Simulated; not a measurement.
# Angle-resolved view of monolayer T-MgI2, strain -2 %

How far below the vacuum do the levels of monolayer T-MgI2, strain -2 % lie, and where along the normal do they sit? Spin–orbit coupling is left out of the bands unless a step names it.

Method: DFT, PBEsol, plane-wave PAW, scalar-relativistic; PAW set soft_1.

### Step 1. The structure

The cell holds 3 atoms: 2 I and 1 Mg. Cell: a = 4.057 Å, b = 4.057 Å, c = 18.440 Å, α = 90.0°, β = 90.0°, γ = 120.0°. It derives from MgI2. How the cell was made: sheets cut from a layered crystal; 1 sheet; biaxial strain (%): -2. Regions: L1, 1 atom (1 I); L2, 1 atom (1 Mg); L3, 1 atom (1 I). Vacuum lies along c.

### Step 2. Relaxation

Levels and vacuum steps follow bond lengths, so the atoms are relaxed first. A dispersion term is on.

File input.yaml:

```yaml
crystal:
  lattice:
    - [4.0572, 0.0, 0.0]
    - [-2.0286, 3.5136382686, 0.0]
    - [0.0, 0.0, 18.44]
  atoms:
    - { symbol: I, position: [0.333333333, 0.666666667, 0.593275488] }
    - { symbol: Mg, position: [0.0, 0.0, 0.5] }
    - { symbol: I, position: [0.666666667, 0.333333333, 0.406724512] }
kpoints:
  mp_grid: { grid: [6, 6, 1] }
scf:
  occupations: { method: fermi_dirac, width: 0.02 }
  n_extra_bands: 8
hamiltonian:
  xc: pbesol
  pseudopotentials: { kind: paw, paw: { folder: soft_1 }, xc_functional: pbe }
  dispersion: d3bj
output:
  forces: true
  write_potential: true
  volumetric_format: []
relax:
  f_tol: 0.03
  max_steps: 45
```

Command:

```console
dft run input.yaml --threads 4 --pin off --max-ram 11264MiB --backend cpu --events-out ev --progress --plain --runs-dir out
```

Numbers of over 12 decimals in the logs are rounded to 6 here.

Output:

```text
scf.n_extra_bands = 8 over 22 filled bands (N_el = 44.0): the run solves 30 bands
Engine: dft, x86_64-unknown-linux-gnu
Pseudopotentials: kind: paw
Pseudopotential: I, paw, valence charge 17, recommended cutoff 420 eV (normal), soft_1/I.paw
Pseudopotential: Mg, paw, valence charge 10, recommended cutoff 420 eV (normal), soft_1/Mg.paw
Functional definition: PBEsol
  exchange = pbesol_x
  correlation = pbesol_c
Crystal: 3 atoms, lattice volume = 262.872 Å³
Basis set: ecut = 420 eV, 5137 PW (Γ), exchange–correlation on 60×60×250 points (8 copies of the dense FFT grid, shifted against one another)
Bands: 30, of which v1, the nominal top of the filled ones, is band 22 counted from 1 (21 counted from 0)
Symmetry: 12 space group operations
Space group: P-3m1 (ITA 164), of the structure as read, at distance tolerance 6.4e-5 Å
k-points: 7 of 36
Non-local potential: I, projectors of the file, l = 0: 2, l = 1: 2, l = 2: 2, l = 3: 1
Non-local potential: Mg, projectors of the file, l = 0: 3, l = 1: 2, l = 2: 1
PAW form: soft (Blöchl's): semilocal exchange-correlation on the pseudo side does not see the compensation charge
PAW frozen core: I, regenerated for the run's functional, and the local potential with it (the file was generated under x = pbe(κ = 0.804, μ = 0.219515), c = pbe(β = 0.066725))
PAW frozen core: Mg, regenerated for the run's functional, and the local potential with it (the file was generated under x = pbe(κ = 0.804, μ = 0.219515), c = pbe(β = 0.066725))
PAW one-centre angular grid: I, 590 points (default); XC on 64 Gauss nodes
PAW one-centre angular grid: Mg, 110 points (default); XC on 64 Gauss nodes
Initial density: superposition of atomic densities (neutral atoms: chi_scale 0, normalization atom)
Initial wavefunctions: pseudopotential atomic-orbital guess
Functional: x = pbesol(κ = 0.804, μ = 0.123457), c = pbesol(β = 0.046)
iter 1 solved again at ethr=1.21e-3 eV; its pass at ethr=3.10e-3 eV (dr2=5.34e-1 eV) is discarded
SCF iter   1: F=—  HF=-16780.727835 eV  |F-HF|=—  |Δ(HF+E_count)|=         —  Δρ=1.01e-2  dr2=5.01e-1  ethr=1.21e-3  ⟨swp⟩=1.9  Hψ=1508  notcnv=0
preconditioner: auto → Resta (q_TF=auto, 2.025 Å⁻¹)  ε∞=1.7  [insulator: Δε(μ)=3.859 eV  Ē_g=11.079 eV  σ=0.020 eV  W_gap=1.00  n_scr=40 (ndim 8)  ℏωp=9.2 eV  f_vac=0.615  D(μ)=0.00/eV (n_scr^D=0)  ε∞_Penn≈1.7  vacuum switching on, ρ_ref=8.9e-3 e/Å³]
SCF iter   2: F=—  HF=-16780.599247 eV  |F-HF|=—  |Δ(HF+E_count)|=   1.29e-1  Δρ=4.92e-3  dr2=8.53e-2  ethr=1.14e-3  ⟨swp⟩=3.4  Hψ=346  notcnv=0
SCF iter   3: F=—  HF=-16780.584677 eV  |F-HF|=—  |Δ(HF+E_count)|=   1.46e-2  Δρ=1.44e-3  dr2=1.26e-2  ethr=1.94e-4  ⟨swp⟩=4.3  Hψ=367  notcnv=0
SCF iter   4: F=—  HF=-16780.582779 eV  |F-HF|=—  |Δ(HF+E_count)|=   1.90e-3  Δρ=5.28e-4  dr2=9.42e-4  ethr=2.85e-5  ⟨swp⟩=4.6  Hψ=461  notcnv=0  defer=3
SCF iter   5: F=—  HF=-16780.582747 eV  |F-HF|=—  |Δ(HF+E_count)|=   3.22e-5  Δρ=1.41e-4  dr2=3.62e-5  ethr=2.14e-6  ⟨swp⟩=2.0  Hψ=250  notcnv=0  defer=3
SCF iter   6: F=-16780.582760 eV  HF=-16780.582760 eV  |F-HF|=2.20e-7  |Δ(HF+E_count)|=   1.33e-5  Δρ=1.63e-5  dr2=6.51e-7  ethr=5.11e-8  ⟨swp⟩=12.0  Hψ=1740  notcnv=0
SCF 1 converged in 6 iterations: F = -16780.582760 eV  dr2 = 6.51e-7
  greatest PAW one-centre occupation: 1.000 electrons in one spin orbital (limit 2), on the Mg atom at site 1 (counted from 0), in its partial waves of l = 0
relax step   1: F+E_penalty+E_count = -16780.58276000 eV  Δ(F+E_penalty+E_count) = +0.000e0 eV  max|allowed force component| = 1.828e-1 eV/Å  Δτ_max = 0.0000 Å  (6 SCF iters, dr2 threshold 2.25e-5 eV, accepted)
Initial density: handed on by an earlier stage of this run
Initial wavefunctions: those handed on with the density
iter 1 solved again at ethr=1.42e-5 eV; its pass at ethr=3.10e-3 eV (dr2=6.23e-3 eV) is discarded
SCF iter   1: F=—  HF=-16780.588483 eV  |F-HF|=—  |Δ(HF+E_count)|=         —  Δρ=1.25e-3  dr2=8.02e-3  ethr=1.42e-5  ⟨swp⟩=2.6  Hψ=891  notcnv=0  defer=20
preconditioner: auto → Resta (q_TF=auto, 2.025 Å⁻¹)  ε∞=1.7  [insulator: Δε(μ)=3.581 eV  Ē_g=10.909 eV  σ=0.020 eV  W_gap=1.00  n_scr=40 (ndim 8)  ℏωp=9.2 eV  f_vac=0.627  D(μ)=0.00/eV (n_scr^D=0)  ε∞_Penn≈1.7  vacuum switching on, ρ_ref=8.6e-3 e/Å³]
SCF iter   2: F=—  HF=-16780.586675 eV  |F-HF|=—  |Δ(HF+E_count)|=   1.81e-3  Δρ=5.11e-4  dr2=8.36e-4  ethr=1.42e-5  ⟨swp⟩=3.4  Hψ=326  notcnv=0  defer=20
SCF iter   3: F=—  HF=-16780.586494 eV  |F-HF|=—  |Δ(HF+E_count)|=   1.82e-4  Δρ=2.69e-4  dr2=1.64e-4  ethr=1.90e-6  ⟨swp⟩=2.0  Hψ=229  notcnv=0  defer=20
SCF iter   4: F=—  HF=-16780.586475 eV  |F-HF|=—  |Δ(HF+E_count)|=   1.86e-5  Δρ=1.06e-4  dr2=2.90e-5  ethr=3.73e-7  ⟨swp⟩=1.0  Hψ=199  notcnv=0  defer=20
SCF iter   5: F=-16780.586471 eV  HF=-16780.586471 eV  |F-HF|=7.10e-8  |Δ(HF+E_count)|=   3.76e-6  Δρ=1.99e-5  dr2=9.93e-7  ethr=4.75e-9  ⟨swp⟩=10.3  Hψ=1475  notcnv=0
SCF 2 converged in 5 iterations: F = -16780.586471 eV  dr2 = 9.93e-7
relax step   2: F+E_penalty+E_count = -16780.58647106 eV  Δ(F+E_penalty+E_count) = -3.711e-3 eV  max|allowed force component| = 1.247e-1 eV/Å  Δτ_max = 0.0588 Å  (5 SCF iters, dr2 threshold 2.09e-6 eV, accepted)
SCF iter   1: F=—  HF=-16780.589644 eV  |F-HF|=—  |Δ(HF+E_count)|=         —  Δρ=4.87e-4  dr2=1.24e-3  ethr=3.11e-5  ⟨swp⟩=6.7  Hψ=595  notcnv=0  defer=20
preconditioner: auto → Resta (q_TF=auto, 2.025 Å⁻¹)  ε∞=1.7  [insulator: Δε(μ)=3.583 eV  Ē_g=10.878 eV  σ=0.020 eV  W_gap=1.00  n_scr=40 (ndim 8)  ℏωp=9.2 eV  f_vac=0.624  D(μ)=0.00/eV (n_scr^D=0)  ε∞_Penn≈1.7  vacuum switching on, ρ_ref=8.6e-3 e/Å³]
SCF iter   2: F=—  HF=-16780.589397 eV  |F-HF|=—  |Δ(HF+E_count)|=   2.47e-4  Δρ=2.04e-4  dr2=1.27e-4  ethr=2.82e-6  ⟨swp⟩=2.0  Hψ=334  notcnv=0  defer=20
SCF iter   3: F=—  HF=-16780.589340 eV  |F-HF|=—  |Δ(HF+E_count)|=   5.62e-5  Δρ=1.06e-4  dr2=2.46e-5  ethr=2.89e-7  ⟨swp⟩=2.0  Hψ=231  notcnv=0  defer=20
SCF iter   4: F=—  HF=-16780.589338 eV  |F-HF|=—  |Δ(HF+E_count)|=   2.69e-6  Δρ=2.81e-5  dr2=2.07e-6  ethr=5.59e-8  ⟨swp⟩=1.9  Hψ=208  notcnv=0  defer=20
SCF iter   5: F=-16780.589338 eV  HF=-16780.589338 eV  |F-HF|=2.10e-8  |Δ(HF+E_count)|=   3.24e-8  Δρ=3.78e-6  dr2=4.42e-8  ethr=2.21e-9  ⟨swp⟩=11.1  Hψ=1378  notcnv=0
SCF 3 converged in 5 iterations: F = -16780.589338 eV  dr2 = 4.42e-8
relax step   3: F+E_penalty+E_count = -16780.58933770 eV  Δ(F+E_penalty+E_count) = -2.867e-3 eV  max|allowed force component| = 6.026e-3 eV/Å  Δτ_max = 0.0243 Å  (5 SCF iters, dr2 threshold 9.72e-7 eV, accepted)
iter 1 solved again at ethr=1.00e-10 eV; its pass at ethr=3.10e-3 eV (dr2=4.42e-8 eV) is discarded
SCF iter   1: F=—  HF=-16780.589346 eV  |F-HF|=—  |Δ(HF+E_count)|=         —  Δρ=3.79e-6  dr2=4.42e-8  ethr=1.00e-10  ⟨swp⟩=1.0  Hψ=590  notcnv=0  defer=20
preconditioner: auto → Resta (q_TF=auto, 2.025 Å⁻¹)  ε∞=1.7  [insulator: Δε(μ)=3.571 eV  Ē_g=10.876 eV  σ=0.020 eV  W_gap=1.00  n_scr=40 (ndim 8)  ℏωp=9.2 eV  f_vac=0.624  D(μ)=0.00/eV (n_scr^D=0)  ε∞_Penn≈1.7  vacuum switching on, ρ_ref=8.6e-3 e/Å³]
SCF iter   2: F=-16780.589338 eV  HF=-16780.589338 eV  |F-HF|=1.01e-8  |Δ(HF+E_count)|=   8.02e-6  Δρ=2.10e-6  dr2=1.48e-8  ethr=1.00e-10  ⟨swp⟩=9.3  Hψ=1130  notcnv=0
SCF 4 converged in 2 iterations: F = -16780.589338 eV  dr2 = 1.48e-8
relax step   4: F+E_penalty+E_count = -16780.58933771 eV  Δ(F+E_penalty+E_count) = -1.764e-9 eV  max|allowed force component| = 6.024e-3 eV/Å  Δτ_max = 0.0000 Å  (2 SCF iters, accepted)
NSCF: frozen V_eff on 7 k-points
the band table was solved once a step of the walk had ended and its energy, with any forces and stress, was formed, with the checks that follow a solve (1486 applications of the Hamiltonian). They found nothing against the state; the energy, forces and stress were not computed again (output.eigenvalues in the input reference)
SCF converged after 2 iterations
Free energy (F): -16780.589338 eV
Harris-Foulkes:  -16780.589338 eV  (|F-HF|=1.01e-8)
Internal energy: -16780.589338 eV  (E = F + TS)
E sigma→0 (E₀):  -16780.589338 eV
Fermi energy:    -0.111122 eV
--- Per-component energies (eV) ---
  E_band       = -1422.161906
  E_kinetic    = 390.619102
  E_local      = -24616.294706  (includes V_loc(G=0)·N_el)
  E_nonlocal   = 432.486644
  E_hartree    = 11666.021365
  E_xc         = -241.049796
  E_vxc        = -256.371759  (∫ρ·V_xc dr)
  E_paw        = -9699.804364  (= ΣΔE_a)
  E_vpaw       = -704.635533  (= ΣTr[D̂ρ^β])
  E_aug_tail   = -0.005111  (compensation charges beyond the density's cutoff)
  E_ewald      = 5287.158510
  E_disp       = -0.604114  (pairwise vdW)
  E_core_change = 0.883134  (= ΣΔE_core)
  E_smearing   = -0.000000  (= −TS)
  E_closure    = 0.000000  (closes the sum)
  Σ components = -16780.589338   (vs F -16780.589338, Δ=0.00e0)
--- Forces (eV/Å), atoms counted from 1 ---
  atom   1  I      0.00000000     0.00000000    -0.00602405
  atom   2  Mg     0.00000000    -0.00000000     0.00000000
  atom   3  I     -0.00000000    -0.00000000     0.00602405
  max |Σ_I F_I| component: 9.25e-18 eV/Å
--- Band table (eV; the first three rows and the last of 7) ---
  k-point 0: bands = [... 18 lower, -2.1743, -2.1743, -1.8926, -1.8926, 2.2355, 2.9779, 4.0227, 4.1032, ... 4 higher]
  k-point 1: bands = [... 18 lower, -2.8115, -2.6533, -2.4928, -2.0090, 2.9222, 3.5280, 4.1586, 4.2830, ... 4 higher]
  k-point 2: bands = [... 18 lower, -3.6760, -2.9562, -2.6803, -2.3030, 2.1624, 3.4282, 3.9056, 4.8541, ... 4 higher]
  k-point 6: bands = [... 18 lower, -4.6044, -4.1175, -2.8767, -2.8767, 2.4672, 4.3292, 4.3292, 6.0712, ... 4 higher]
--- Relaxed structure (4 steps of the walk, 4 accepted, 0 SCFs on fresh bases) ---
  F+E_penalty+E_count = -16780.58933771 eV   max|allowed force component| = 6.024e-3 eV/Å
  atoms:
    - { symbol: I, position: [0.333333, 0.666667, 0.591403] }
    - { symbol: Mg, position: [0, 0, 0.5] }
    - { symbol: I, position: [0.666667, 0.333333, 0.408597] }
```

Run time: 17 s. Hardware: 4 threads of Intel Xeon at 2.50GHz (Skylake/Cascade Lake), shared host; peak memory 0.54 GiB; 27 s of CPU time.

The steps of the relaxation:

```
step  energy less that of the first step (eV)  largest force component (eV/Å)
   1                                   0.0000                          0.1828
   2                                  -0.0037                          0.1247
   3                                  -0.0066                          0.0060
   4                                  -0.0066                          0.0060
```

Forces are held to the 12 operations that the run works with; a distortion that breaks them can't arise in this run.

The atoms that moved most (Å):

```
atom     dx     dy      dz  length
  I1  0.000  0.000  -0.035   0.035
  I3  0.000  0.000   0.035   0.035
```

The relaxed structure:

```xyz
3
Lattice="4.0572 0.0000 0.0000 -2.0286 3.5136 0.0000 0.0000 0.0000 18.4400" Properties=species:S:1:pos:R:3
I     0.0000    2.3424   10.9055
Mg    0.0000    0.0000    9.2200
I     2.0286    1.1712    7.5345
```

Numbers from this step:

- free energy: -16780.5893 eV
- Fermi energy: -0.1111 eV
- symmetry operations: 12
- gap on the k-mesh: 3.571 eV
- ionisation potential, upper face: 6.238 eV
- upper vacuum level less the lowest empty level (Kohn–Sham affinity): 2.667 eV
- ionisation potential, lower face: 6.238 eV

The relaxation ends 2.2 meV an atom lower, with a largest force component of 0.0060 eV/Å.

### Step 3. Layer-resolved bands, DOS and potential

The main run: bands along the zone's path, the projected DOS and the planar potential.

File input.yaml:

```yaml
crystal:
  lattice:
    - [4.0572000002, 0.0, 0.0]
    - [-2.0286000001, 3.5136382684, 0.0]
    - [0.0, 0.0, 18.44]
  atoms:
    - { symbol: I, position: [0.3333333333, 0.6666666667, 0.5914030454] }
    - { symbol: Mg, position: [0.0, 0.0, 0.5] }
    - { symbol: I, position: [0.6666666667, 0.3333333333, 0.4085969546] }
kpoints:
  mp_grid: { grid: [6, 6, 1] }
scf:
  occupations: { method: fermi_dirac, width: 0.02 }
  n_extra_bands: 8
hamiltonian:
  xc: pbesol
  pseudopotentials: { kind: paw, paw: { folder: soft_1 }, xc_functional: pbe }
output:
  forces: true
  write_potential: true
  volumetric_format: []
  dos:
    projected: true
    de: 0.05
    e_range: [-30, 12]
    method: { smearing: { sigma: 0.12, scheme: gaussian } }
  eigenstates:
    kpoints:
      - [0.33333333, 0.33333333, 0.0]
      - [0.31666667, 0.31666667, 0.0]
      - [0.3, 0.3, 0.0]
      - [0.28333333, 0.28333333, 0.0]
      - [0.26666667, 0.26666667, 0.0]
      - [0.25, 0.25, 0.0]
      # [... 40 more points ...]
      - [0.36666667, 0.26666667, 0.0]
      - [0.35, 0.3, 0.0]
    e_range: [-8.0, 6.0]
    unfold:
      supercell_matrix: [[1, 0, 0], [0, 1, 0], [0, 0, 1]]
      layers:
        axis: 3
        edges: [0.191677, 0.431447, 0.467462, 0.532538, 0.568552, 0.808322]
```

Output:

```text
[...]
Crystal: 3 atoms, lattice volume = 262.872 Å³
Basis set: ecut = 420 eV, 5137 PW (Γ), exchange–correlation on 60×60×250 points (8 copies of the dense FFT grid, shifted against one another)
Bands: 30, of which v1, the nominal top of the filled ones, is band 22 counted from 1 (21 counted from 0)
Symmetry: 12 space group operations
[...]
k-points: 7 of 36
[...]
SCF iter   7: F=-16779.985223 eV  HF=-16779.985223 eV  |F-HF|=1.70e-8  |Δ(HF+E_count)|=   4.66e-7  Δρ=2.73e-6  dr2=1.87e-8  ethr=2.27e-10  ⟨swp⟩=16.0  Hψ=1721  notcnv=0
SCF 1 converged in 7 iterations: F = -16779.985223 eV  dr2 = 1.87e-8
[...]
NSCF: frozen V_eff on 48 k-points
SCF converged after 7 iterations
Free energy (F): -16779.985223 eV
[...]
Internal energy: -16779.985223 eV  (E = F + TS)
E sigma→0 (E₀):  -16779.985223 eV
Fermi energy:    -0.111106 eV
[...]
--- Forces (eV/Å), atoms counted from 1 ---
  atom   1  I      0.00000000     0.00000000     0.04291236
  atom   2  Mg     0.00000000     0.00000000     0.00000000
  atom   3  I      0.00000000    -0.00000000    -0.04291236
  max |Σ_I F_I| component: 4.63e-18 eV/Å
--- Band table (eV; the first three rows and the last of 7) ---
  k-point 0: bands = [... 18 lower, -2.1742, -2.1742, -1.8925, -1.8925, 2.2355, 2.9779, 4.0226, 4.1032, ... 4 higher]
  k-point 1: bands = [... 18 lower, -2.8114, -2.6533, -2.4928, -2.0090, 2.9222, 3.5280, 4.1586, 4.2829, ... 4 higher]
  k-point 2: bands = [... 18 lower, -3.6759, -2.9562, -2.6802, -2.3030, 2.1624, 3.4282, 3.9056, 4.8541, ... 4 higher]
  k-point 6: bands = [... 18 lower, -4.6044, -4.1175, -2.8767, -2.8767, 2.4672, 4.3292, 4.3292, 6.0712, ... 4 higher]
```

It took 16 s on 4 threads; peak memory 0.61 GiB; 39 s of CPU time.

Numbers from this step:

```yaml
free_energy: -16779.9852 eV
zero_of_energy: valence-band maximum
share_of_occupied_states_in_no_projected_shell: 0.0147 of the occupied states in the window
```

A(k,E), total over k along the path and E. Zero: valence-band maximum.

Ten even steps from '0' (0.03 eV⁻¹) to '9' (4.01 eV⁻¹), each cell a mean:
```
443234567766666654332222235544
001122234442223443344455541000
000122333323332332111222100000
222211000123232111221000012222
000000000001110000012222221000
000000000000000000000011100000
000000000000000000000000000000
000000000000000000000000000000
000000000000000000000000000000
000000000000000000000000000000
000000000011221100000000000000
000001123579997543322111100000
333334677775557876655555554333
444455335532223444334455544444
123333443100000123333333355321
544334310000000001321100012445
554333221111111112233221223345
333322111222222211123333333333
000000000000000000000122211100
000000000000000000000000000000
000000000000000000000000000000
000000000000000000000000000000
```
Columns: k along the path (Å⁻¹) from 0 to 2.44; rows upwards: E (eV) from -5.92 to 6.25.

A(k,E), top over k along the path and E. Zero: valence-band maximum.

Ten even steps from '_' (0.01 eV⁻¹) to '@' (1.40 eV⁻¹), each cell a mean:
```
----::::::--++++++++++======++++==----::::....::::--==------
______......::::------::....::--------------======--..______
________....::::::::::::::::::::::::..............__________
..........________..::::::::::..__......____________........
________________________..______________..............______
____________________________________________________________
____________________________________________________________
____________________________________________________________
____________________________________________________________
____________________________________________________________
____________________..::::::....____________________________
__________....::--++##@@@@@@##++==----::::........__________
::::------==**##**####++==++##%%##**++++++++++==++==----::::
------==++++----====::::::::::--====------====++==--====----
..::------::--==::..____________::------------::--====--::..
====----------..__________________..::::..________....--====
====------::::......__________......::::::::......::::--====
::::::::::..............................::::::::::::::::::::
__________________________________________............______
____________________________________________________________
____________________________________________________________
____________________________________________________________
```
Columns: k along the path (Å⁻¹) from 0 to 2.44; rows upwards: E (eV) from -5.92 to 6.25.

(Part 1 of 2 ends here.)

[Logs are printed without paths, hosts, clocks, repeated set-up lines and the standing remarks that a program may print on its own settings, such as how far it seeks lower states.]

[Hosts, paths, dates, database ids (printed as entryN), source tags and the programs' standing remarks are cut or masked in the printed files.]

[Maps of the electrostatic potential energy from the program leave out the sawtooth potential of an applied field or a dipole correction, so their vacuum need not be flat; work functions include it.]
